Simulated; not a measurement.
# MgF2 (P4_2/mnm): Se_F, q = +1, part 2 of 2

One charge state (+1) of a substitutional impurity in MgF2 (P4_2/mnm), run in a cell of 72 host atoms with 1 F taken out and 1 Se put in.

Plane-wave PAW DFT, PBEsol; relaxation and single points of a defect supercell at fixed charge in a uniform background.

So far: The structure; Relaxing the atoms, PBEsol.

## Step 3: Levels and charges at this geometry

Level of this step: plane-wave PAW DFT, PBEsol; single point of a charged defect supercell on the structure relaxed with PBEsol; PAW set soft_1.

Defect states can disperse in a cell of this size, so the energy is taken again at a 2×2×2 shifted mesh, on the relaxed structure. This run also reports how far each state near the gap is spread, and the spin density at the nuclei.

The sampling is now a 2×2×2 shifted mesh.

Contents of qp1_M2.point/input.yaml:

```yaml
crystal:
  checkpoint: "../qp1_M2.relax.run"
  host: checkpoint
total_charge: 1
basis:
  ecutwfc: 420
  xc_grid: 2
hamiltonian:
  xc: pbesol
  pseudopotentials: { kind: paw, paw: { folder: soft_1 }, xc_functional: pbe }
kpoints:
  mp_grid: { grid: [2, 2, 2], shift: [0.5, 0.5, 0.5] }
magnetization:
  spin_polarized: true
  initial_magnetization: 2
  spin_locking: { lock_magnetization: hard }
scf:
  occupations: { method: fermi_dirac, width: 0.01 }
  max_iter: 60
output:
  forces: true
  eigenvalues: true
  charged_corrections:
    epsilon: [2.03, 2.03, 2.06]
    static_epsilon: [5.73, 5.73, 4.84]
    defect_position: [0.401731, 0.598269, 0.5]
  eigenstates: { localisation: true }
  populations: true
  efg: {}
  band_densities: [{ bands: [v1, v1] }, { bands: [c1, c1] }]
  write_density: true
  write_potential: true
  volumetric_format: npy
  elf: true
checkpoint:
  read: "../qp1_M2.relax.run"
  write: "../qp1_M2.point.run"
  compress: false
  write_wavefunctions: false
  write_every: 100000
```

Run with:

```console
dft run input.yaml --threads 4 --pin off --max-ram 15073MiB --backend cpu --events-out ev --progress --plain --runs-dir out
```

Numbers of over 12 decimals in the logs are rounded to 6 here.

What it wrote:

```text
[...]
crystal.checkpoint: the structure is that of <dir>, a `relax` run, at its step 12: its result, under pbesol at a charge of 1 e; 72 atoms read, 0 with a starting moment; crystal.structure_sha256 for this input is
[...]
Crystal: 72 atoms, lattice volume = 791.292 Å³
Basis set: ecut = 420 eV, 15483 PW (Γ), exchange–correlation on 128×128×128 points (8 copies of the dense FFT grid, shifted against one another)
Bands: 365, of which v1, the nominal top of the filled ones, is band 292 counted from 1 (291 counted from 0)
Symmetry: 1 space group operations
[...]
k-points: 4 of 8 (time reversal used)
[...]
Stability of the state it starts from, as read at its close in the collinear treatment: not read negative (Ritz values of 1 − χ₀K, real part plus size of imaginary part, from 0.90 to 0.97, by its mixing steps under no symmetry); [...]
Starting moments: Σ|m| = 2 μB on 72 of 72 sites; this step starts from the density that it was given
[...]
iter 1 solved again at ethr=2.75e-8 eV; its pass at ethr=3.10e-3 eV (dr2=1.61e-4 eV) is discarded
[...]
SCF iter   4: F=-89054.433411 eV  HF=-89054.433411 eV  |F-HF|=1.24e-9  |Δ(HF+E_count)|=   7.89e-9  Δρ=6.04e-7 (↑6.04e-7 ↓5.27e-7)  dr2=3.33e-9  dr2_m=8.07e-10  M=2.000 μB ∫|m|=2.091 μB  ethr=1.46e-11  ⟨swp⟩=7.0  Hψ=15429  notcnv=0
SCF 1 converged in 4 iterations: F = -89054.433411 eV  dr2 = 3.33e-9
[...]
SCF converged after 4 iterations
Magnetization: 2.0000 μB (293.0000 up, 291.0000 down)
Absolute magnetization: 2.0652 μB (∫|ρ↑−ρ↓|, with the PAW one-centre terms)
[...]
Per-site moments (μB) at R_I (Å): [(0.000213287, 0.819608), (6.946164928250109e-6, 0.814996), (0.000495959, 0.815419), [... 69 left out ...]
Free energy (F): -89054.433411 eV
[...]
Internal energy: -89054.433411 eV  (E = F + TS)
E sigma→0 (E₀):  -89054.433411 eV
Fermi energy:    4.540184 (↑ 6.949698, ↓ 4.540184) eV
[...]
--- Forces (eV/Å), atoms counted from 1 ---
  atom   1  Mg     0.00165280    -0.00036287     0.00004543
  atom   2  Mg    -0.00014084     0.00081343    -0.00070609
  [... 6 atoms left out ...]
  atom   9  F     -0.00168513    -0.00196246     0.00093715
  [... 5 atoms left out ...]
  atom  15  F      0.00048204     0.00030734    -0.00253329
  [... 9 atoms left out ...]
  atom  25  Mg     0.00154382    -0.00455807     0.00107750
  [... 1 atom left out ...]
  atom  27  F      0.00074452     0.00097614     0.00166503
  atom  28  Se     0.00123087     0.00006725     0.00356043
  [... 19 atoms left out ...]
  atom  48  F     -0.00304799     0.00277432     0.00025202
  [... 13 atoms left out ...]
  atom  62  Mg     0.00323505     0.00056571    -0.00224887
  [... 2 atoms left out ...]
  atom  65  F      0.00006746    -0.00022233    -0.00019259
  [... 2 atoms left out ...]
  atom  68  Mg     0.00123093     0.00010613     0.00250254
  [... 2 atoms left out ...]
  atom  71  F     -0.00006317    -0.00061368     0.00022543
  [... 1 atom left out ...]
  max |Σ_I F_I| component: 7.93e-6 eV/Å
--- PAW observables at the nuclei: V_zz in 10²¹ V/m², potentials from the cell's mean, atoms counted from 1 ---
  [... 16 lines on atoms farther from the defect left out ...]
  atom   9  F  V_zz =    -4.614370   η = 0.4521   by run symmetry: allowed
            electrostatic potential = -735.606083 V   contact ρ = 3115.412356 e/Å³   contact ρ_s (e/Å³): all electrons +0.236429, valence +0.337411
  [... 10 lines on atoms farther from the defect left out ...]
  atom  15  F  V_zz =    -4.627568   η = 0.4515   by run symmetry: allowed
[...]
atom  25  Mg V_zz =    -2.285155   η = 0.4232   by run symmetry: allowed
[...]
atom  27  F  V_zz =    -4.066826   η = 0.3355   by run symmetry: allowed
[...]
atom  28  Se V_zz =   -70.128774   η = 0.0273   by run symmetry: allowed
[...]
atom  48  F  V_zz =    -4.910234   η = 0.5400   by run symmetry: allowed
[...]
atom  62  Mg V_zz =    +1.219108   η = 0.7943   by run symmetry: allowed
[...]
atom  65  F  V_zz =    -4.951974   η = 0.4504   by run symmetry: allowed
[...]
atom  68  Mg V_zz =    +1.213457   η = 0.7825   by run symmetry: allowed
[...]
atom  71  F  V_zz =    -4.955614   η = 0.4509   by run symmetry: allowed
[...]
F Makov-Payne    = n/a  (the rows are of the electrons' constant alone; dft place-levels tells what screens the charge)
[...]
--- Band table (eV; the first three rows and the last of 8) ---
[...]
[... further k-points left out ...]
--- Löwdin populations: 72 sites ---
  site symbol       q [e]    m [muB]
     0     Mg      8.3428     0.0003
     1     Mg      8.3413     0.0000
  [... 6 atoms left out ...]
     8      F      7.7451     0.0447
  [... 5 atoms left out ...]
    14      F      7.7450     0.0449
  [... 9 atoms left out ...]
    24     Mg      8.3687    -0.0033
  [... 1 atom left out ...]
    26      F      7.7585     0.0251
    27     Se     16.0486     1.6521
  [... 19 atoms left out ...]
    47      F      7.7752     0.0022
  [... 13 atoms left out ...]
    61     Mg      8.3640     0.0024
  [... 2 atoms left out ...]
    64      F      7.7649     0.0161
  [... 2 atoms left out ...]
    67     Mg      8.3639     0.0026
  [... 2 atoms left out ...]
    70      F      7.7649     0.0161
  [... 1 atom left out ...]
  spilling = 0.004230 (of n_electrons = 584.000000)
--- Band densities, each state counted as filled ---
  window                                       electrons  max residual (eV)  cut levels
  bands: [v1, v1]                    1.000000 + 1.000000             1.5e-4           0
  bands: [c1, c1]                    1.000000 + 1.000000             1.5e-4           0
```

Run time: 3.3 min. Hardware: 4 threads of Arm Neoverse V1, shared host; peak memory 5.4 GiB.

Under PBEsol at a 2×2×2 shifted mesh the largest force component on this structure is 0.01 eV/Å.

States next to the filling edge at the first k-point, on the run's own zero (eigenstates.tsv). The participation number counts the atoms that a state is spread over, of 72; bands count from 0.

```tsv
spin	band	energy (eV)	occupation	participation	largest share on	share
down	285	2.173	1.00	16.2	F39	0.14
down	286	2.206	1.00	27.4	F63	0.07
down	287	2.225	1.00	22.2	F18	0.10
down	288	2.286	1.00	18.3	F39	0.10
down	289	2.427	1.00	33.4	F57	0.05
down	290	4.161	1.00	3.2	Se28	0.55
down	291	4.921	0.00	2.3	Se28	0.64
down	292	5.340	0.00	2.0	Se28	0.70
down	293	10.088	0.00	70.6	F45	0.02
down	294	11.250	0.00	55.5	F51	0.03
down	295	11.303	0.00	54.1	F17	0.03
up	287	2.219	1.00	20.0	F18	0.11
up	288	2.281	1.00	17.7	F39	0.10
up	289	2.417	1.00	32.3	F57	0.06
up	290	3.544	1.00	2.9	Se28	0.57
up	291	3.696	1.00	3.4	Se28	0.52
up	292	3.830	1.00	2.4	Se28	0.64
up	293	10.068	0.00	70.6	F45	0.02
up	294	11.236	0.00	54.8	F51	0.03
up	295	11.281	0.00	54.2	F17	0.03
up	296	11.433	0.00	56.6	F6	0.04
up	297	12.162	0.00	56.6	F23	0.03
```

Under PBEsol at the first k-point of a 2×2×2 shifted mesh, the highest filled state is spin down, spread over 3 of 72 atoms, and the lowest empty one, 0.76 eV above it, is spin down, spread over 2 of 72 atoms.

Löwdin populations of the atoms near the centre, and their excess over far atoms of the same element, which can also hold differences between inequivalent host sites (the log counts sites from 0):

```tsv
atom	distance from the centre (Å)	electrons	excess
Se28	0.34	16.049	-
Mg62	2.39	8.364	0.022
Mg68	2.39	8.364	0.022
Mg25	2.49	8.369	0.027
F48	2.72	7.775	0.001
F71	2.83	7.765	-0.009
F65	2.83	7.765	-0.009
F15	2.87	7.745	-0.029
```

The largest moments in the atoms' spheres: Se28 0.86, F15 0.05, F9 0.05, F12 0.03, F22 0.03, F34 0.03 μB.

Contact couplings A = (2/3) μ0 ge μB gN μN ρs / (2S h), for each element's most abundant magnetic isotope:

```tsv
atom	isotope	distance from the centre (Å)	contact spin density (e/Å³)	A (MHz)
F15	19F	2.87	0.238	74.2
F9	19F	2.87	0.236	73.7
F22	19F	2.96	0.172	53.6
F34	19F	2.96	0.169	52.8
Se28	77Se	0.34	-0.814	-51.6
F12	19F	3.24	0.160	49.9
F27	19F	2.88	0.107	33.3
F33	19F	2.88	0.105	32.7
F71	19F	2.83	0.0937	29.2
F65	19F	2.83	0.0933	29.1
```

Spin density in the ab plane at fractional z = 0.500, through the centre, with atoms of Mg and F and Se within 0.45 Å of it.

Values in e/Å³, 13 rows by 16 columns, each cell a mean:
```
 0.00  0.00  0.00  0.00  0.00  0.00  0.00  0.00  0.00  0.00  0.00  0.00  0.00  0.00  0.00  0.00
 0.00  0.00  0.00  0.00  0.00  0.00  0.00  0.00  0.00  0.01  0.00  0.00  0.00  0.00  0.00  0.00
 0.00  0.00  0.00  0.00  0.00  0.00  0.01  0.00  0.00  0.00  0.00  0.00  0.00  0.00  0.00  0.00
 0.00  0.00  0.00  0.00  0.00  0.03  0.09  0.06  0.01  0.00  0.00  0.00  0.00  0.00  0.00  0.00
 0.00  0.00  0.00  0.00  0.00  0.03  0.19  0.18  0.04  0.00  0.00  0.00  0.00  0.00  0.00  0.00
 0.00  0.00  0.00  0.03  0.17  0.10 -0.02  0.06  0.02  0.00  0.00  0.00  0.00  0.00  0.00  0.00
 0.00  0.00  0.01  0.01  0.11  0.20  0.07 -0.01  0.00  0.00  0.00  0.00  0.00  0.00  0.00  0.00
 0.01  0.05  0.06  0.00  0.01  0.02  0.01  0.00  0.00  0.00  0.00  0.00  0.00  0.00  0.00  0.00
 0.00  0.01  0.00  0.00  0.00  0.00  0.00  0.00  0.00  0.00  0.00  0.00  0.00  0.00  0.00  0.00
 0.00  0.00  0.00  0.00  0.00  0.00  0.00  0.00  0.00  0.00  0.00  0.00  0.00  0.00  0.00  0.00
 0.00  0.00  0.00  0.00  0.00  0.00  0.00  0.00  0.00  0.00  0.00  0.00  0.00  0.00  0.00  0.00
 0.00  0.00  0.00  0.00  0.00  0.00  0.00  0.00  0.00  0.00  0.00  0.00  0.00  0.00  0.00  0.00
 0.00  0.00  0.00  0.00  0.00  0.00  0.00  0.00  0.00  0.00  0.00  0.00  0.00  0.00  0.00  0.00
```
Columns run along a (9.3 Å), rows up along b (9.3 Å). Atoms in or near the plane, at fractional coordinates: Mg at (0.25, 0.25), F at (0.40, 0.10), F at (0.11, 0.41), Mg at (0.21, 0.79), Se at (0.37, 0.59), F at (0.08, 0.93), Mg at (0.75, 0.25), F at (0.90, 0.10), F at (0.61, 0.40), Mg at (0.75, 0.75), F at (0.90, 0.60), F at (0.60, 0.90).

Valence density in the ab plane at fractional z = 0.500, through the centre, with atoms of Mg and F and Se within 0.45 Å of it. It is the smooth field of the valence electrons, not physical close to the nuclei.

Ten steps, logarithmic in the rise over the least value, from '_' (0 e/Å³) to '@' (41 e/Å³), each cell a mean:
```
::++**==..________________..::----..________________
--**##++::________________::==****--..______________
::++++==::________________::++##**--..______________
__..::::--++++..__________..--====::..______________
______..++%%%%==______________......--++++..________
________==####--__________________..**%%%%--________
________..--::........______________++####::________
______________..::::::..____________..--::..::::::..
____________..::==****--..________________::==**++::
____________..::**@@@@==..________________::++##**--
______________::++%%##--..________________..==++++::
____....______..::----::..__________________..::::..
__::====::______........____..----::________________
..==****==..______________..--++**==..______________
..==****==..______________..--**##++::______________
__::----::..________________::==++--..______________
______....--++==..____________......::++==..________
__________**%%##--__________________++%%%%==________
__________++%%##--__________________++####--________
__________..--::..::::::..__________..----..::--::..
________________::==**++::________________::++**++::
________________::++##**--..______________::**##**--
________________..==++==::________________..==++==::
..::::..__________..::....__________________......__
```
Columns run along a (9.3 Å), rows up along b (9.3 Å). Atoms in or near the plane, at fractional coordinates: Mg at (0.25, 0.25), F at (0.40, 0.10), F at (0.11, 0.41), Mg at (0.21, 0.79), Se at (0.37, 0.59), F at (0.08, 0.93), Mg at (0.75, 0.25), F at (0.90, 0.10), F at (0.61, 0.40), Mg at (0.75, 0.75), F at (0.90, 0.60), F at (0.60, 0.90).

ELF in the ab plane at fractional z = 0.500, through the centre, with atoms of Mg and F and Se within 0.45 Å of it. It is the smooth field of the valence electrons, not physical close to the nuclei.

Ten even steps from '0' (0.01) to '9' (0.90), each cell a mean:
```
78887300012103788730001101
87588300000016878851000004
88885000000027867850000003
57741331000015888720000001
12203122000002565123310000
00003232122100010031220000
00000112687530000032311331
10000048998863000001126875
30000279965785100000168888
40000289612797100000388678
20000168635996100000278887
02553137889983123200046763
27887313678731478740001210
58778610122103787872000000
68778610000004876872000001
47887200000003788840000000
13541132100001466312310000
00000312200000011022220000
00000322213210000032221331
10000121168751000012126885
30000001688884000000178788
30000003885784000000488678
11210002788872000000378886
26774000367630244200046751
```
Columns run along a (9.3 Å), rows up along b (9.3 Å). Atoms in or near the plane, at fractional coordinates: Mg at (0.25, 0.25), F at (0.40, 0.10), F at (0.11, 0.41), Mg at (0.21, 0.79), Se at (0.37, 0.59), F at (0.08, 0.93), Mg at (0.75, 0.25), F at (0.90, 0.10), F at (0.61, 0.40), Mg at (0.75, 0.75), F at (0.90, 0.60), F at (0.60, 0.90).

From the caveats of place-levels on the PBEsol run of this state at a 2×2×2 shifted mesh, each cut to its opening words:

- charge +1 (2 μB): its displacements don't fall off away from the defect: farther atoms stand 0.078 Å off the host's places
- charge +1 (2 μB): flagged: stability check not made

## Step 4: What came out

```json
{
 "charge": "+1",
 "total moment": "2.00 μB, locked in the input",
 "energy gained in the first finished relaxation of this state as set up": "5.64 eV, from the randomly displaced start",
 "largest displacement from the ideal sites": "0.50 Å",
 "neighbours of Se28": "Mg 2.36, Mg 2.53, Mg 2.53, F 2.76, F 2.77, F 2.77, F 2.77 Å",
 "correction by place-levels, image charge and alignment (PBEsol)": "0.66 eV",
 "move of Se28 off its site": "0.34 Å",
 "highest filled state at the first k-point": "spin down, spread over 3 of 72 atoms",
 "lowest empty state at the first k-point": "0.76 eV above it, spin down, spread over 2 of 72 atoms",
 "largest moment in an atom's sphere": "0.86 μB on Se28",
 "largest contact hyperfine coupling": "74 MHz (19F, F15)"
}
```

At charge +1 the cell relaxes by 5.64 eV from its start (a figure that depends in part on that start) in its first finished relaxation; after the last one (PBEsol) atoms stand up to 0.50 Å from the ideal sites; at the first k-point the highest filled state is spread over 3 of 72 atoms and the lowest empty one lies 0.76 eV above it. place-levels (PBEsol) holds charge +1 at 2 μB (lowest) and 0 μB (0.01 eV over the lowest), and puts (+1/0) at 2.16 eV above the valence top, with a gap of 6.89 eV. The energy fell by 5.645 eV from the randomly displaced start; against the sites as typed, Mg25 ends farthest off, by 0.50 Å. Against a neutral run at the same places, place-levels reads the difference in charge as narrow (1.34 Å where it is widest against the cell, wide from 1.59 Å); the carrier so read can be that of either run. What this leaves open: PBEsol makes the gap too small and tends to spread out bound carriers.

[Logs are printed without paths, hosts, clocks, repeated set-up lines and the standing remarks that a program may print on its own settings, such as how far it seeks lower states.]

[Hosts, paths, dates, database ids (printed as entryN), source tags and the programs' standing remarks are cut or masked in the printed files.]

[A defect's name tells the site on which it was built; relaxed atoms can leave that site.]

[For some hosts the program warned that the k-mesh of the response run may be too coarse for force constants and the static dielectric constant; such warnings are not shown here.]
